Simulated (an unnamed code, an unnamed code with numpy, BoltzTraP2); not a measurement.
# BAs: polar coupling, polarons and model mobilities

Wanted: Fröhlich constants, polaron energies and a first estimate of mobilities in BAs.

Method: DFT LDA, scalar-relativistic, plane waves, PAW, in the unnamed code.

**What experiment says.**

“Optical properties of cubic boron arsenide” (2019, arxiv:1911.04914) reports for BAs, zinc blende, by spectroscopic ellipsometry (CVT-grown opaque bulk crystals, 300 K): band gap (direct gap from square of absorption coefficient, average of two …) about 4.12 eV [Extrapolated from square of absorption coefficient from ellipsometry; average of two …].

### Step 1. Set-up

The structure is cubic, space group F-43m (No. 216). The conventional cell has a = 4.777 Å, b = 4.777 Å, c = 4.777 Å, α = 90.00°, β = 90.00°, γ = 90.00°. Nearest to B lie 4 As at 2.07 Å. Nearest to As lie 4 B at 2.07 Å. Farther neighbours are not listed.

### Step 2. The cell as tabulated

The cell keeps its given size, so that the results do not carry the functional's error in volume. Symmetry or small forces leave the ions in place.

input.yaml reads:

```yaml
crystal:
  lattice:
    - [0.0, 2.3885, 2.3885]
    - [2.3885, 0.0, 2.3885]
    - [2.3885, 2.3885, 0.0]
  atoms:
    - { symbol: B, position: [0.0, 0.0, 0.0] }
    - { symbol: As, position: [0.75, 0.75, 0.75] }
kpoints:
  mp_grid: { grid: [10, 10, 10] }
hamiltonian:
  xc: lda
scf:
  occupations: { method: gaussian, width: 0.02 }
output:
  forces: true
  stress: true
  eigenvalues: true
  populations: true
```

Started as:

```bash
dft run input.yaml --threads 4 --pin off --max-ram 9216MiB --backend cpu --events-out ev --progress --plain --runs-dir out
```

Numbers of over 12 decimals in the logs are rounded to 6 here.

The log of the run:

```text
Engine: dft, x86_64-unknown-linux-gnu
Pseudopotentials: kind: paw
Pseudopotential: B, paw, valence charge 3, recommended cutoff 420 eV (normal), B.paw
Pseudopotential: As, paw, valence charge 15, recommended cutoff 420 eV (normal), As.paw
Functional definition: SPW92
  exchange = slater_x
  correlation = pw_c
Crystal: 2 atoms, lattice volume = 27.252 Å³
Basis set: ecut = 420 eV, 531 PW (Γ)
[...]
k-point 1: bands = [... 5 lower, -4.3873, 9.4512, 10.5398, 10.5398, 14.2244, 14.4895, 14.4895, 16.3644]
  k-point 2: bands = [... 5 lower, -3.9050, 7.0942, 9.9673, 9.9673, 14.0121, 15.2045, 15.2045, 17.9550]
  k-point 46: bands = [... 5 lower, -0.2925, 2.8551, 5.4769, 5.7304, 15.3352, 15.6152, 18.6440, 18.6775]
--- Löwdin populations: 2 sites ---
  site symbol       q [e]
     0      B      3.5644
     1     As     14.3988
  spilling = 0.002042 (of n_electrons = 18.000000)
[key lines of the parts left out:]
SCF converged after 6 iterations
Free energy (F): -4923.519197 eV
Fermi energy:    11.405163 eV
P = ⅓ Tr σ = -3.9275 GPa (-39.275 kbar)
```

Wall time 0.55 s (4 threads of Intel Xeon Platinum 8488C (Sapphire Rapids), shared host); peak memory 0.37 GiB.

This step gave:

```yaml
free_energy: -4923.5192 eV
pressure: -3.928 GPa
energy_per_atom: -2461.7596 eV
volume_per_atom: 13.63 Å³
vbm_k: 0, 0, 0
cbm_k: 0, 0.4, 0.4
gap_on_the_ground_state_mesh: 1.129 eV
direct_gap_on_the_ground_state_mesh: 3.253 eV
```

At this level the gap is 1.13 eV on the k-mesh of the self-consistent run, which can miss the band edges.

### Step 3. Effective masses

The curvature is taken from levels at small steps around each extremum, in 13 directions and at two step lengths.

input.yaml, the sections that differ from step 2:

```yaml
scf:
  occupations: { method: gaussian, width: 0.01 }
  n_extra_bands: 8
output:
  eigenvalues: true
  eigenstates:
    kpoints:
      - [0.0, 0.400286844, 0.400286844]
      - [0.0, 0.403327977, 0.403327977]
      - [0.003041133, 0.400286844, 0.403327977]
      - [0.003041133, 0.403327977, 0.400286844]
      - [0.002150406, 0.40243725, 0.404587655]
      - [-0.002150406, 0.40243725, 0.400286844]
      - [0.002150406, 0.404587655, 0.40243725]
      - [-0.002150406, 0.400286844, 0.40243725]
      [... 98 more points cut here ...]
checkpoint:
  read: start.run
  write: ck
  compress: false
  write_wavefunctions: false
  write_every: 100000
# crystal, kpoints, hamiltonian: as in step 2
```

The log of the run:

```text
[...]
Crystal: 2 atoms, lattice volume = 27.252 Å³
Basis set: ecut = 420 eV, 531 PW (Γ)
Bands: 17, of which v1, the nominal top of the filled ones, is band 9 counted from 1 (8 counted from 0)
Symmetry: 24 space group operations
[...]
k-points: 47 of 1000 (time reversal used)
[...]
--- Band table (eV; the first three rows and the last of 47) ---
  k-point 0: bands = [... 5 lower, -4.5508, 10.8406, 10.8406, 10.8406, 14.0938, 14.0938, 14.0938, 15.4874, ... 4 higher]
  k-point 1: bands = [... 5 lower, -4.3873, 9.4512, 10.5398, 10.5398, 14.2244, 14.4895, 14.4895, 16.3644, ... 4 higher]
  k-point 2: bands = [... 5 lower, -3.9050, 7.0942, 9.9673, 9.9673, 14.0121, 15.2045, 15.2045, 17.9550, ... 4 higher]
  k-point 46: bands = [... 5 lower, -0.2925, 2.8551, 5.4768, 5.7304, 15.3352, 15.6152, 18.6440, 18.6775, ... 4 higher]
[key lines of the parts left out:]
SCF converged after 2 iterations
Free energy (F): -4923.519197 eV
Fermi energy:    11.405250 eV
```

Run time: 0.89 s. Hardware: 4 threads; peak memory 0.35 GiB; 2.9 s of CPU time.

This step gave:

| Item | Value |
| --- | --- |
| gap | 1.129 eV |
| least direct gap at the extrema | 3.253 eV |

Principal masses from central differences at 0.008 and 0.03 1/Å; none where several bands meet, where no mass tensor could be fitted or where the gap at the point is too small for a parabola. Band extrema:

```
      band     point  k1      k2      k3  valleys in the zone  degeneracy  E - E_VBM (eV)  direct gap there (eV)  m1 (m_e)  m2 (m_e)  m3 (m_e)  DOS mass of one valley (m_e)  conductivity mass (m_e)  non-parabolicity (1/eV)
conduction  Γ-X 0.80   0  0.4003  0.4003                    6           1           1.129                  4.974     0.214     0.214      1.11                         0.371                    0.293                        -
   valence         Γ   0       0       0                    1           3               0                  3.253         -         -         -                             -                        -                        -
```

The refined gap is 1.129 eV, within a few meV of the value on the ground-state mesh. The valence top is threefold here, which spin–orbit coupling would split.

### Step 4. Deformation potentials

Levels of different cells share no zero. Differences between bands need none; single edges are taken against the potential at the nuclei and a deep semicore band.

This step: DFT LDA, scalar-relativistic, plane waves, PAW (unnamed code with numpy post-processing).

This step gave:

- bulk modulus: 131 GPa
- conduction volume potential: -0.461 eV, from the deepest semicore band
- valence volume potential: -1.328 eV, from the deepest semicore band
- C11: 269.7 GPa
- C12: 61.4 GPa
- C44: 147.6 GPa
- shear deformation potential b: -3.225 eV (Bir-Pikus, valence band at Γ)
- shear deformation potential d: -4.333 eV (Bir-Pikus, valence band at Γ)
- Ξu of the Δ valleys: 12.98 eV, Herring-Vogt Xi_u of that conduction valley
- effective acoustic potentials: 8.23, 6.93 eV, electrons and holes, as the scattering model takes them: the volume part, with a shear part where a uniaxial potential or b and d were obtained; below cubic symmetry the r.m.s. over the strain directions that were run, each counted once
- volume deformation potential of the gap: 0.866 eV, dE_gap/dlnV
- pressure coefficient of the gap: -6.6 meV/GPa

Central differences at +-0.005; hydro per unit volume strain; trig: xy = yz = xz; mean over a degenerate set; potential at the nuclei: smooth potential under a Gaussian of 0.2 Å, mean over atoms; neither reference gives absolute potentials. Deformation, by row:

```
strain        band     point  kx (Å⁻¹)  ky (Å⁻¹)  kz (Å⁻¹)  dE/d(strain), from the electrostatic potential at the nuclei (eV)  the same from the deepest semicore band (eV)  lowest branch less the mean (eV)  highest branch less the mean (eV)
 hydro  conduction  Γ-X 0.80     1.053         0         0                                                              1.558                                        -0.461                                 -                                  -
 hydro     valence         Γ         0         0         0                                                              0.691                                        -1.328                                 0                                  0
    zz  conduction  Γ-X 0.80     1.053         0         0                                                             -2.772                                        -4.779                                 -                                  -
    zz  conduction  Γ-X 0.80         0         0     1.053                                                              10.21                                         8.204                                 -                                  -
    zz     valence         Γ         0         0         0                                                              0.689                                        -1.318                             -6.45                              3.225
  trig  conduction  Γ-X 0.80     1.053         0         0                                                              0.053                                         0.048                                 -                                  -
  trig     valence         Γ         0         0         0                                                              0.007                                         0.002                            -15.01                              7.505
```

One per cent more volume, by uniform scaling, moves the gap of 1.13 eV by +9 meV.

### Step 5. Linear response at Γ

Polar scattering is set by the two dielectric constants and the longitudinal optical modes, which linear response at the zone centre gives.

This step: DFT LDA, scalar-relativistic, plane waves, PAW (unnamed code).

input.yaml, the sections that differ from step 3:

```yaml
scf:
  occupations: { method: fixed }
output:
  eigenvalues: true
phonons:
  method: dfpt
  dielectric: true
  rigid_motions: translations
# crystal, kpoints, hamiltonian: as in step 3
# checkpoint: removed
```

The log of the run:

```text
[...]
Crystal: 2 atoms, lattice volume = 27.252 Å³
Basis set: ecut = 420 eV, 531 PW (Γ), exchange–correlation on 48×48×48 points (8 copies of the dense FFT grid, shifted against one another)
Bands: 13, of which v1, the nominal top of the filled ones, is band 9 counted from 1 (8 counted from 0)
[... 1 set-up line as in the run before ...]
k-points: 171 of 1000 (irreducible under 4 space group operations, time reversal used)
[...]
optical modes at Γ + LO–TO along q̂ = [1.0000, 0.0000, 0.0000]:
      ω (cm⁻¹)  modes    IR ((D/Å)²/amu)
[...]
optical modes at Γ + LO–TO along q̂ = [0.0000, 1.0000, 0.0000]:
      ω (cm⁻¹)  modes    IR ((D/Å)²/amu)
        680.20      2             1.0253
        683.21      1             0.5126
  optical modes at Γ + LO–TO along q̂ = [0.0000, 0.0000, 1.0000]:
      ω (cm⁻¹)  modes    IR ((D/Å)²/amu)
        680.20      2             1.0253
        683.21      1             0.5126
[key lines of the parts left out:]
SCF converged after 7 iterations
Free energy (F): -4923.519197 eV
Fermi energy:    10.840593 eV
```

It took 10 s on 4 threads; peak memory 0.59 GiB; 36 s of CPU time.

This step gave:

- Γ frequencies: 0, 0, 0, 680.2, 680.2, 680.2 cm⁻¹ (negative: imaginary), no LO-TO term
- point group: -43m

ε∞:

```
9.77 0.00 0.00
0.00 9.77 0.00
0.00 0.00 9.77
```

ε₀ (ions relaxed, fixed cell):

```
9.86 0.00 0.00
0.00 9.86 0.00
0.00 0.00 9.86
```

Born charge (rows field, columns displacement) (e), principal values of the symmetric part by kind of site:

```
atom  atoms with these values      low   middle     high     mean
  B1                        1  -0.4582  -0.4582  -0.4582  -0.4582
 As2                        1   0.4582   0.4582   0.4582   0.4582
```

In full for B1:

```
-0.4582  0.0000  0.0000
 0.0000 -0.4582  0.0000
 0.0000  0.0000 -0.4582
```

Transverse modes. Lines of the infrared spectrum (strongest = 100):

```
position (cm⁻¹)  label  IR intensity ((D/A)^2/amu), degenerate modes summed, relative
            680     T2                                                            100
```

No LO-TO term; unit eigenvectors of the mass-weighted matrix. The modes at Γ (shares of kinetic energy by element, %):

```
mode  frequency (cm⁻¹)  symmetry  B %  As %
   1               0.0        T2   13    87
   2               0.0        T2   13    87
   3               0.0        T2   13    87
   4             680.2        T2   87    13
   5             680.2        T2   87    13
   6             680.2        T2   87    13
```

Displacements in mode 4 (680.2 cm⁻¹), the largest set to 1:
```
B1   0.00  1.00  0.00
As2  0.00 -0.14  0.00
```

The ions add only 0.09 to the dielectric constant, as the Born charges are small.

### Step 6. Polaron and mobility models

The masses and dielectric data now enter closed formulas: Feynman's polaron for polar coupling, and, with the potentials and the stiffness, relaxation times for acoustic, polar and impurity scattering.

This step: DFT LDA, scalar-relativistic, plane waves, PAW (unnamed code with numpy post-processing).

This step gave:

```yaml
electron_hydrogenic_level: 41 meV, effective-mass donor or acceptor, conductivity mass and static constant
electron_bohr_radius: 17.8 Å
hole_hydrogenic_level: 39 meV, effective-mass donor or acceptor, conductivity mass and static constant
hole_bohr_radius: 18.7 Å
froehlich_estimate_of_the_gap_shift: -1.2 meV, zero-point, weak-coupling estimate
wannier_exciton_binding: 20.3, 20 meV, with eps_inf and with eps_static
```

Parabolic valleys; elastic rates added, polar scattering with in-scattering (Rode's ladder). Electrons at 300 K, model:

```
n = N_ionised (cm^-3)  mobility (cm²/Vs)  |S| (uV/K)  conductivity (S/cm)  power factor (uW/cm K²)
              1.00e15               3650        1075                0.584                    0.674
              1.00e16               3000         893                  4.8                     3.83
              1.00e17               1790         727                 28.7                     15.2
              1.00e18                740         565                  119                     37.8
              1.00e19                340         363                  545                     71.7
              1.00e20                251         149                 4030                     89.5
```

Parabolic valleys; elastic rates added, polar scattering with in-scattering (Rode's ladder). Holes at 300 K, model:

```
n = N_ionised (cm^-3)  mobility (cm²/Vs)  |S| (uV/K)  conductivity (S/cm)  power factor (uW/cm K²)
              1.00e15               4710        1024                0.755                    0.792
              1.00e16               3780         844                 6.05                     4.31
              1.00e17               2140         680                 34.3                     15.8
              1.00e18                830         518                  133                     35.7
              1.00e19                350         320                  562                     57.3
              1.00e20                195         124                 3120                     48.3
```

Isotropic Froehlich model, one effective LO mode; binding, v, w, mass and radius near 0 K, while the mobility takes v and w at 300 K. Polarons, by row:

```
 carrier  Froehlich alpha  alpha hw (meV)  Feynman binding energy (meV)     v     w  model mass v²/w² (band masses)  radius (Å)  Hellwarth mobility at 300 K (cm²/Vs)
electron          0.00695           0.589                         0.591  2.95  2.95                               1         341                                 32600
    hole          0.00721            0.61                         0.613  2.95  2.95                               1         323                                 33100
```

300 K, model. The mobility by carriers; values in cm²/Vs:

```
carriers (cm^-3)  electron, mobility  hole, mobility
          1.0e15                3650            4710
          1.0e16                3000            3780
          1.0e17                1790            2140
          1.0e18                 740             830
          1.0e19                 340             350
          1.0e20                 251             195
```

Models at n = N_ionised = 1e16 cm^-3; no intervalley or optical deformation scattering. Table of electron mobility by temperature; values in cm²/Vs:

```
temperature (K)  Hellwarth polaron  acoustic  polar optical  impurity  total
            100              8.9e6     21600          7.1e7     12600   6050
            150              4.9e5     11700          2.8e6     20100   5420
            200              1.2e5      7620          5.3e5     28200   4490
            300              32600      4150          91200     46200   3000
            400              17400      2690          35200     66000   2110
            500              12000      1930          19400     87400   1570
            700               7790      1160           9840     1.3e5    983
```

Models at n = N_ionised = 1e16 cm^-3; no intervalley or optical deformation scattering. Hole mobility against temperature; values in cm²/Vs:

```
temperature (K)  Hellwarth polaron  acoustic  polar optical  impurity  total
            100              9.0e6     28600          7.2e7     13600   7090
            150              4.9e5     15600          2.8e6     21600   6590
            200              1.2e5     10100          5.4e5     30400   5560
            300              33100      5510          92300     49800   3780
            400              17600      3580          35700     71300   2670
            500              12200      2560          19700     94400   1990
            700               7910      1550           9960     1.4e5   1250
```

Formulas: α = (e²/4πε₀ħ)(1/ε∞ − 1/ε₀)√(m/2ħω) with the density-of-states mass of one valley; Feynman's variational v and w at temperature (Ōsaka), with Hellwarth's mobility on the conductivity mass; acoustic rate ∝ D² kT g(E)/C; Brooks–Herring impurities; elastic rates added at each energy, and the polar term solved with its in-scattering on Rode's ladder of energies E ± ħω; hydrogenic level 13.6 eV · m/ε₀² on the conductivity mass. The relaxation-time rows were computed again from the same inputs, since a first pass had left out the in-scattering and read low.

The models took:

| Property | Result |
| --- | --- |
| masses from | DFT LDA, scalar-relativistic, plane waves, PAW  |
| coupling from | DFT LDA, scalar-relativistic, plane waves, PAW  |
| ε∞ | 9.773  |
| ε static | 9.86  |
| LO energy | 84.71 meV, effective (Hellwarth-Biaggio B) |
| longitudinal modulus | 304.5 GPa |
| potential reference | deepest semicore band  |
| electron DOS mass | 0.371 m_e, one valley and band |
| electron conductivity mass | 0.293 m_e |
| electron valleys or bands | 6  |
| electron deformation potential | 8.23 eV (0.5 at least) |
| hole DOS mass | 0.399 m_e, one valley and band |
| hole conductivity mass | 0.279 m_e |
| hole valleys or bands | 3  |
| hole deformation potential | 6.93 eV (0.5 at least) |

### Step 7. Summary of results

| Item | Value |
| --- | --- |
| electron polaron | α = 0.00695, binding 0.591 meV, Hellwarth mobility (polar modes) 32600 cm²/Vs at 300 K |
| hole polaron | α = 0.00721, binding 0.613 meV, Hellwarth mobility (polar modes) 33100 cm²/Vs at 300 K |
| electron mobility, model, 300 K, 1e17 cm⁻³ | 1790 cm²/Vs |
| hole mobility, model, 300 K, 1e17 cm⁻³ | 2140 cm²/Vs |
| electron hydrogenic level | 41 meV, effective-mass donor or acceptor, conductivity mass and static constant |
| electron bohr radius | 17.8 Å |
| hole hydrogenic level | 39 meV, effective-mass donor or acceptor, conductivity mass and static constant |
| hole bohr radius | 18.7 Å |
| Fröhlich estimate of the gap shift | -1.2 meV, zero-point, weak-coupling estimate |
| Wannier exciton binding | 20.3, 20 meV, with eps_inf and with eps_static |

The relaxation-time mobilities include in-scattering, computed again from the inputs after a first pass without it. Both carriers couple weakly to the polar modes (α under 1), and a band picture holds. Two models stand side by side: the polaron model dresses the carrier and counts polar modes alone, while the relaxation-time model keeps the bare mass and adds acoustic and impurity scattering, so their mobilities need not agree. Hellwarth's formula also reads low where kT is well under the phonon energy, by about 3kT/2ħω. For electrons at 300 K and 1e16 cm⁻³ the acoustic scattering limits the model's mobility. For holes at 300 K and 1e16 cm⁻³ the acoustic scattering limits the model's mobility. These are closed-form models on parabolic, isotropic bands, good for trends. They leave out intervalley, optical deformation and piezoelectric scattering, so where polar coupling is weak the mobilities can be several times too high, for holes up to ten times. Semilocal functionals usually give gaps that are too small, and light masses that are too light along with them. Spin–orbit coupling is left out, which can shift and split bands of the heavier elements. The cell is held at the given size, where this functional leaves a pressure of -3.9 GPa; gaps, masses and elastic constants belong to that cell.

Calculation against experiment:

| quantity | measured | LDA |
| --- | --- | --- |
| band gap (direct gap) (eV) | 4.12 | 3.25 (-0.87 eV) |

Measured values from arxiv:1911.04914 (2019).

How well it matches: The band gap is off by -0.87 eV: a clear miss. Local and semilocal functionals usually give gaps below the measured ones. An optical gap can lie under the band gap by the exciton's binding. Zero-point and thermal motion shift the measured gap.

[Launcher and loader lines and one remark on files are left out of these logs.]

[Logs are printed without paths, hosts, clocks, repeated set-up lines and the standing remarks that a program may print on its own settings, such as how far it seeks lower states.]

[Hosts, paths, dates, database ids (printed as entryN), source tags and the programs' standing remarks are cut or masked in the printed files.]
